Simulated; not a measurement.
# TiPbO3 (P4mm): the dielectric response by several routes

Aim: the electronic dielectric constant of TiPbO3 (P4mm) by perturbation theory, a sum over states and the RPA step of G0W0.

Program: an electronic-structure code. Level of theory: linear response on LDA, plane waves, PAW. Results are calculated unless marked as measured.

Most raw output is cut from this account.

**1. The structure**

It takes space group P4mm (No. 99, tetragonal). Conventional cell: a = 3.899 Å, b = 3.899 Å, c = 4.150 Å, α = 90.00°, β = 90.00°, γ = 90.00°. Ti has 5 O at 1.76 to 1.98 Å nearest. Nearest to Pb lie 8 O at 2.52 to 2.80 Å. O has 2 Ti at 1.76 to 2.39 Å and 4 Pb at 2.80 Å nearest. Nearest to O lie 2 Ti at 1.98 Å and 2 Pb at 2.52 Å. Farther neighbours and most contacts between anions are not listed.

The cell and positions come from the Crystallography Open Database and are kept as given unless a step says otherwise. Spin-orbit coupling is left out unless a step names it. The default PAW set here is soft_2. Its files were made with PBE.

**2. Response to a homogeneous field**

ε∞ sets how strongly the crystal screens. Perturbation theory gives it with local fields and without a sum over empty bands.

This step: dielectric response by perturbation theory, LDA, plane waves, PAW.

Input file input.yaml:

```yaml
crystal:
  lattice:
    - [3.8992, 0.0, 0.0]
    - [0.0, 3.8992, 0.0]
    - [0.0, 0.0, 4.1499]
  atoms:
    - { symbol: Ti, position: [0.5, 0.5, 0.5382] }
    - { symbol: Pb, position: [0.0, 0.0, 0.0] }
    - { symbol: O, position: [0.5, 0.5, 0.113] }
    - { symbol: O, position: [0.5, 0.0, 0.615] }
    - { symbol: O, position: [0.0, 0.5, 0.615] }
kpoints:
  mp_grid: { grid: [6, 6, 6] }
hamiltonian:
  xc: lda
scf:
  occupations: { method: fixed }
dielectric: {}
```

Run with:

```console
$ dft run input.yaml --threads 3 --pin off --max-ram 92160MiB --backend cuda --events-out ev --progress --plain --runs-dir out --devices 1 --max-vram 13GiB  # rebuilt from the run's record
```

It took 16 s on 1 × NVIDIA H100 80GB HBM3 (shared by 6 runs) with 3 threads of AMD EPYC 7R13 (Zen 3), shared host; peak memory 1.5 GiB.

Numbers from this step:

| Quantity | Value |
| --- | --- |
| stated error of ε∞ | 0.025 |

One over ε∞ averages 0.14, under the quarter of exact exchange in PBE0, which by this rule of thumb may open the gap too far.

High-frequency dielectric tensor:

```
7.38 0.00 0.00
0.00 7.38 0.00
0.00 0.00 6.81
```

Born effective charge (e), principal values of the symmetric part by kind of site:

```tsv
atom	atoms with these values	low	middle	high	mean
Ti1	1	5.24	6.16	6.16	5.85
Pb2	1	3.47	3.73	3.73	3.64
O3	1	-4.48	-2.09	-2.09	-2.89
O4	2	-5.14	-2.65	-2.12	-3.30
```

In full for O4:

```
-2.65  0.00  0.00
 0.00 -5.14  0.00
 0.00  0.00 -2.12
```

**3. Independent-particle spectrum**

The independent-particle spectrum shows where the oscillator strength lies, before excitons and local fields.

This step: independent-particle optics on LDA, plane waves, PAW.

Edit input.yaml of step 2 so:

```diff
@@ -17,2 +17,4 @@
   occupations: { method: fixed }
-dielectric: {}
+  n_extra_bands: 43
+output:
+  optics: { e_range: [0, 25], de: 0.1, sigma: 0.2 }
```

Elapsed: 16 s, on 1 × NVIDIA H100 80GB HBM3 (shared by 6 runs) with 3 threads; peak memory 1.5 GiB.

This step gave:

- ε∞ without local fields (xx, yy, zz): 7.801, 7.801, 7.631
- electrons in the f-sum (xx, yy, zz): 33.00, 33.00, 33.13
- bands in the explicit sum (the static value is completed to all bands): 65

The sum gives ε∞ = 7.80 and 7.63 without local fields.

The ε₂ has structure finer than the step of the table below, so its rows give means over 0.5 eV, whole bins alone (the curve runs from 0 to 25 eV). Peaks (eV: height): xx=yy 4.40: 13.2, 6.70: 10.9; zz 4.40: 13.6, 5.20: 12.8, 6.20: 12.9.

Independent particles, no local fields, Gaussian width 0.2 eV. ε₂ against photon energy; means over each step:

```tsv
photon energy (eV)	xx=yy	zz
1.5	3.6e-5	0
2.0	0.0273	0.00998
2.5	0.305	0.125
3.0	2.65	0.661
3.5	6.20	3.07
4.0	10.8	7.67
4.5	12.0	12.5
5.0	7.84	11.8
5.5	7.67	10.2
6.0	8.12	10.4
6.5	10.3	11.3
7.0	9.54	9.01
7.5	6.85	7.31
8.0	5.65	6.23
8.5	4.62	4.25
9.0	3.38	3.14
9.5	2.23	2.16
10.0	1.46	1.54
10.5	1.14	1.18
11.0	0.594	0.851
11.5	0.412	0.670
12.0	0.604	0.875
12.5	0.949	1.02
13.0	1.62	1.74
13.5	1.77	1.94
14.0	1.44	1.57
14.5	1.15	1.16
15.0	1.25	1.34
15.5	1.24	1.25
16.0	1.34	1.25
16.5	1.50	1.18
17.0	1.49	1.22
17.5	1.53	1.21
18.0	1.64	1.20
18.5	1.46	1.22
19.0	1.13	1.11
19.5	1.31	1.21
20.0	1.39	1.38
20.5	1.26	1.24
21.0	1.30	1.30
21.5	1.37	1.44
22.0	0.952	1.03
22.5	0.691	0.681
23.0	0.675	0.677
23.5	0.646	0.568
24.0	0.549	0.499
24.5	0.535	0.494
```

The loss function has structure finer than the step of the table below, so its rows give means over 1 eV, whole bins alone (the curve runs from 0 to 25 eV). Peaks (eV: height): xx=yy 11.4: 2.68, 14.2: 0.777, 22.3: 1.39; zz 11.4: 1.63, 14.3: 0.863, 22.3: 1.52.

Independent particles, no local fields, Gaussian width 0.2 eV. Table of loss function by photon energy; means over each step:

```tsv
photon energy (eV)	xx=yy	zz
1	0	0
2	5.4e-4	2.8e-4
3	0.0146	0.00573
4	0.0456	0.0295
5	0.101	0.0685
6	0.0973	0.0864
7	0.105	0.109
8	0.152	0.131
9	0.184	0.181
10	0.316	0.318
11	1.11	0.888
12	0.864	0.915
13	0.409	0.439
14	0.630	0.656
15	0.570	0.661
16	0.493	0.669
17	0.514	0.655
18	0.544	0.645
19	0.695	0.653
20	0.649	0.622
21	0.691	0.665
22	1.07	1.04
23	1.25	1.32
24	1.20	1.20
```

**4. RPA screening from the G0W0 run**

Now the one-shot GW correction: screening in the RPA, then the self-energy of the levels asked for.

This step: G0W0 on LDA, plane waves, PAW.

input.yaml, the sections that differ from step 3:

```yaml
kpoints:
  mp_grid: { grid: [4, 4, 4] }
scf:
  occupations: { method: fixed }
gw:
  n_empty_bands: 499
  ecut_chi: 230.0
  qp_bands: [v2, c2]
  qp_kpoints: band_edges
  screening: { model: contour_deformation }
# crystal, hamiltonian: as in step 3
# output: removed
```

Elapsed: 25 s, on 1 × NVIDIA H100 80GB HBM3 (shared by 6 runs) with 3 threads; peak memory 2 GiB.

Numbers from this step:

```
bands summed                                 : 521
RPA ε∞ on this mesh (eigenvalues)            : 6.756, 7.344, 7.344
plane waves in the screening matrix          : 487
G0W0 gap on the mesh                         : 3.392 eV
k of the valence top                         : 0, -0.5, 0
k of the conduction bottom                   : 0, 0, 0
starting gap on the mesh                     : 1.697 eV
least direct G0W0 gap on the computed points : 3.821 eV
```

The gap on the mesh goes from 1.70 eV to 3.39 eV, a correction of +1.69 eV. Between the two edge states, bare exchange in place of the xc potential would open the gap by 11.48 eV, and correlation takes back 9.78 eV.

Mean over the mesh in bins of 0.25 1/Å. Static inverse dielectric function, diagonal against length of q+G:

```tsv
length of q+G (Å⁻¹)	static inverse dielectric function, diagonal
0.50	0.199
0.78	0.259
1.25	0.385
1.50	0.450
2.02	0.579
2.26	0.629
2.51	0.683
3.00	0.764
3.25	0.797
3.50	0.823
4.00	0.865
4.25	0.882
4.75	0.909
5.01	0.920
5.26	0.931
5.75	0.947
6.00	0.954
6.25	0.960
6.75	0.970
7.00	0.975
7.50	0.982
7.70	0.984
```

**5. The values together**

Times are wall times on 1 × NVIDIA H100 80GB HBM3 (shared by 6 runs) with 3 threads of AMD EPYC 7R13 (Zen 3), shared host, good to a factor of about two.

```tsv
method	mesh	ε∞, low	middle	high	mean	time
perturbation theory (local fields and xc kernel)	6×6×6 (response on 216 points)	6.81	7.38	7.38	7.19	16 s
sum over states (no local fields)	6×6×6	7.63	7.80	7.80	7.74	16 s
RPA with local fields, on the GW mesh	4×4×4	6.76	7.34	7.34	7.15	25 s
```

**6. Results**

| Quantity | Value |
| --- | --- |
| perturbation theory (local fields and xc kernel) | 6.81, 7.38, 7.38 |
| sum over states (no local fields) | 7.63, 7.80, 7.80 |
| RPA with local fields, on the GW mesh | 6.76, 7.34, 7.34 |

**Reading.** Mean Born effective charge: Ti1 5.85, Pb2 3.64, O3 -2.89, O4 -3.30 e. The most distinct maxima of the ε₂ (xx=yy) lie at 4.4 and 6.7 eV, the highest at 4.4 eV. Distinct peaks of the loss function (xx=yy) stand at 11.4, 14.2 and 22.3 eV; the one at 11.4 eV is strongest. The sum without local fields gives 7.74 in the mean against 7.19 by perturbation theory; local fields lower ε∞ and the xc kernel gives part of it back, though the sum also carries the error of its own mesh. The RPA values on the 4×4×4 mesh average 0.99 times those of perturbation theory (means 7.15 and 7.19). Without the xc kernel RPA should lie a little lower, and the mean does, by little. Ions are clamped, so the lattice part of the static constant is not in these numbers.

[Paths, hosts, dates, memory and timing lines, banners, echoed tables and standing remarks are left out of the program output.]

[Logs are printed without paths, hosts, clocks, repeated set-up lines and the standing remarks that a program may print on its own settings, such as how far it seeks lower states.]

[Runs of the session that timed out or met a known fault of the program may be left out.]

[Cells called generated may have been cut or substituted from an entry of the Crystallography Open Database or the Materials Project.]

[Hosts, paths, dates, database ids (printed as entryN), source tags and the programs' standing remarks are cut or masked in the printed files.]
